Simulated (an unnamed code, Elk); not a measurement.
# Accuracy in the optics of LuInS2 (model structure), part 2 of 2

Aim: to see which settings the spectrum of LuInS2 (model structure) depends on. The cell was made here by substitution or stacking, whether or not such a phase is known. It was built so: All Se replaced by S and Tl replaced by In in the R-3m structure of LuTlSe2. The cell is first relaxed with the unnamed code.

Elk 11.2.3 (patched build); DFT, PBE, all-electron APW+lo, Dirac cores, scalar-relativistic bands, independent-particle optical response without local fields.

So far. Step 6 (Broadening, 0.05 eV): ε∞ goes from 8.82 to 8.86. Step 7 (Long-range kernel, α = 0.1 with scissors of 0.5 eV): Against “RPA with local fields”: ε∞ goes from 7.85 to 7.52. Kernel and scissors change together here, so their effects are mixed.

### 10. Ground state for the next step

The same ground state, with the settings of the next step.

This step: DFT, PBE, all-electron APW+lo, Dirac cores, scalar-relativistic bands, ground state (Elk 11.2.3 (patched build)).

elk.in reads:

```
tasks
  1
  120

xctype
  20

nempty
  24

lorbcnd
  .true.

rgkmax
  7.0

swidth
  0.0018375

maxscl
  100

epsengy
  1e-05

sppath
  './'

avec
  3.698570786773 2.135370839360 14.225752766553
  -3.698570786773 2.135370839360 14.225752766553
  0.000000000000 -4.270741678720 14.225752766553

atoms
  3
  'Lu.in'
  1
  0.000000000000 0.000000000000 0.000000000000   0.000 0.000 0.000
  'In.in'
  1
  0.500000000000 0.500000000000 0.500000000000   0.000 0.000 0.000
  'S.in'
  2
  0.267658074200 0.267658074200 0.267658074200   0.000 0.000 0.000
  0.732341925800 0.732341925800 0.732341925800   0.000 0.000 0.000

ngridk
  6 6 6
```

Launch:

```sh
$ OMP_NUM_THREADS=2 elk
```

Numbers of over 12 decimals in the logs are rounded to 6 here.

What it wrote:

```text
        :    -0.19783687310939E-06
 total energy                :     -21262.997271443

Density of states at Fermi energy :   0.6307435295E-02
 (states/Hartree/unit cell)

Estimated indirect band gap :   0.2957723571E-01
 from k-point 32 to k-point 13
Estimated direct band gap   :   0.7488118391E-01
 at k-point 4

Charges :
 core                        :    96.00000000
 valence                     :    56.00000000
 interstitial                :    6.438748759
 muffin-tins (core leakage)
  species : 1 (Lu)
[...]
muffin-tins (core leakage)
  species : 1 (Lu)
[...]
species : 2 (In)
[...]
species : 3 (S)
   atom 1                    :    14.56218391     (  0.7041694479E-04)
   atom 2                    :    14.56218391     (  0.7041694479E-04)
 total in muffin-tins        :    145.5612512
 total calculated charge     :    151.9970903
 total charge                :    152.0000000
 error                       :   0.2909712310E-02

┌──────────────────────────────┐
│ Self-consistent loop stopped │
└──────────────────────────────┘

Warning : core states of species 2 leak from the muffin-tin :   0.1271658035E-03

Wrote STATE.OUT
[key lines of the parts left out:]
total energy                :     -21262.997271445
```

### 11. More empty states

How many empty bands does the window need?

This step: DFT, PBE, all-electron APW+lo, Dirac cores, scalar-relativistic bands, independent-particle optical response without local fields (Elk 11.2.3 (patched build)).

elk.in: that of step 10 with these lines changed.

```diff
@@ -1,4 +1,7 @@
 tasks
-  1
-  120
+  121
+
+optcomp
+  1 1
+  3 3
 
@@ -17,9 +20,7 @@
 swidth
-  0.0018375
+  0.0110248
 
-maxscl
-  100
-
-epsengy
-  1e-05
+wplot
+  400 100 0
+  0.0 1.46997
```

Launch:

```sh
$ OMP_NUM_THREADS=2 elk
```

What it wrote:

```text
┌─────────────────────────────────┐
│ Elk code version 11.2.3 started │
└─────────────────────────────────┘

Info(readinput): the functional depends on the density's gradient
 muffin-tin radial points multiplied by    2.00000
 (not where nrmtscf is given)

┌────────────────────┐
│ Current task : 121 │
└────────────────────┘

Info(dielectric):
 dielectric tensor written to EPSILON_ij.OUT
 optical conductivity written to SIGMA_ij.OUT
 for components
  i = 1, j = 1
  i = 3, j = 3

┌──────────────────┐
│ Elk code stopped │
└──────────────────┘
```

Read-outs, printed or worked out from the files:

| Property | Result |
| --- | --- |
| electronic dielectric constant ε∞, mean over x, y and z (by symmetry where fewer were run) | 8.860 |
| centre of weight of the strongest loss peak in the window | 16.89 eV |

The runs together, line E ∥ x. Table of Im ε, E ∥ x by photon energy; read off at these points:

| photon energy (eV) | base run | more empty states |
| --- | --- | --- |
| 0.00 | 0 | 0 |
| 0.50 | 0.144 | 0.144 |
| 1.00 | 0.333 | 0.333 |
| 1.50 | 0.679 | 0.679 |
| 2.00 | 1.66 | 1.66 |
| 2.50 | 3.46 | 3.48 |
| 3.00 | 6.93 | 6.93 |
| 3.50 | 12.5 | 12.5 |
| 3.71 | 14.3 | 14.3 |
| 4.00 | 11.9 | 11.9 |
| 4.50 | 10.2 | 10.2 |
| 5.00 | 9.04 | 9.04 |
| 5.50 | 7.57 | 7.57 |
| 6.00 | 6.94 | 6.94 |
| 6.50 | 4.91 | 4.91 |
| 7.00 | 3.44 | 3.45 |
| 7.50 | 3.53 | 3.53 |
| 8.00 | 3.66 | 3.66 |
| 8.50 | 3.89 | 3.88 |
| 9.00 | 2.94 | 2.94 |
| 9.50 | 2.47 | 2.47 |
| 10.00 | 2.03 | 2.03 |
| 10.50 | 1.83 | 1.83 |
| 11.00 | 1.60 | 1.60 |
| 11.50 | 1.48 | 1.48 |
| 12.00 | 1.31 | 1.31 |
| 12.50 | 1.19 | 1.19 |
| 13.00 | 1.01 | 1.01 |
| 13.50 | 0.796 | 0.796 |
| 14.00 | 0.695 | 0.695 |
| 14.50 | 0.636 | 0.636 |

ε∞ goes from 8.82 to 8.86.

### 12. The ladder

Missteps, static runs and runs along another axis are left out of this table.

The series side by side:

| no. | run | electronic dielectric constant ε∞, mean over x, y and z (by symmetry where fewer were run) |
| --- | --- | --- |
| 1 | independent particles | 8.816 |
| 2 | RPA with local fields | 7.847 |
| 3 | broadening, 0.05 eV | 8.857 |
| 4 | long-range kernel, α = 0.1 with scissors of 0.5 eV | 7.521 |
| 5 | more empty states | 8.860 |

### 13. What came out

| Quantity | Value |
| --- | --- |
| electronic dielectric constant ε∞, mean over x, y and z (by symmetry where fewer were run) (independent particles) | 8.82 |

In words: ε∞, missteps apart, moves most in “long-range kernel, α = 0.1 with scissors of 0.5 eV, local fields included” (-15 %) and “RPA with local fields” (-11 %). It changes by under 1 % in “more empty states” and “broadening, 0.05 eV”. On the mesh the gap is 0.80 eV and the least direct gap 2.04 eV, so on this mesh the band edges lie at different points. Across the runs of step 12 the electronic dielectric constant ε∞, mean over x, y and z (by symmetry where fewer were run) runs from 7.52 (long-range kernel, α = 0.1 with scissors of 0.5 eV) to 8.86 (more empty states). In the base spectrum excitons and phonon-assisted transitions are missing, and so are local fields; PBE gaps are as a rule too small, which pulls the onset down and ε∞ up. Long-range and bootstrap kernels model the attraction of electron and hole only roughly. Spin-orbit coupling is left out although heavy atoms are present. In the base run the sum runs over mesh points 0.31 Å⁻¹ apart with no interpolation, so peaks are partly noise of the mesh, and static values can be far off. Besides steps told in other documents, this task had 1 step that the program refused or didn't finish; those not told in a step above aren't shown.

[Machine, clock and banner lines and Python warnings are left out of the logs.]

[Logs are printed without paths, hosts, clocks, repeated set-up lines and the standing remarks that a program may print on its own settings, such as how far it seeks lower states.]

[Hosts, paths, dates, database ids (printed as entryN), source tags and the programs' standing remarks are cut or masked in the printed files.]
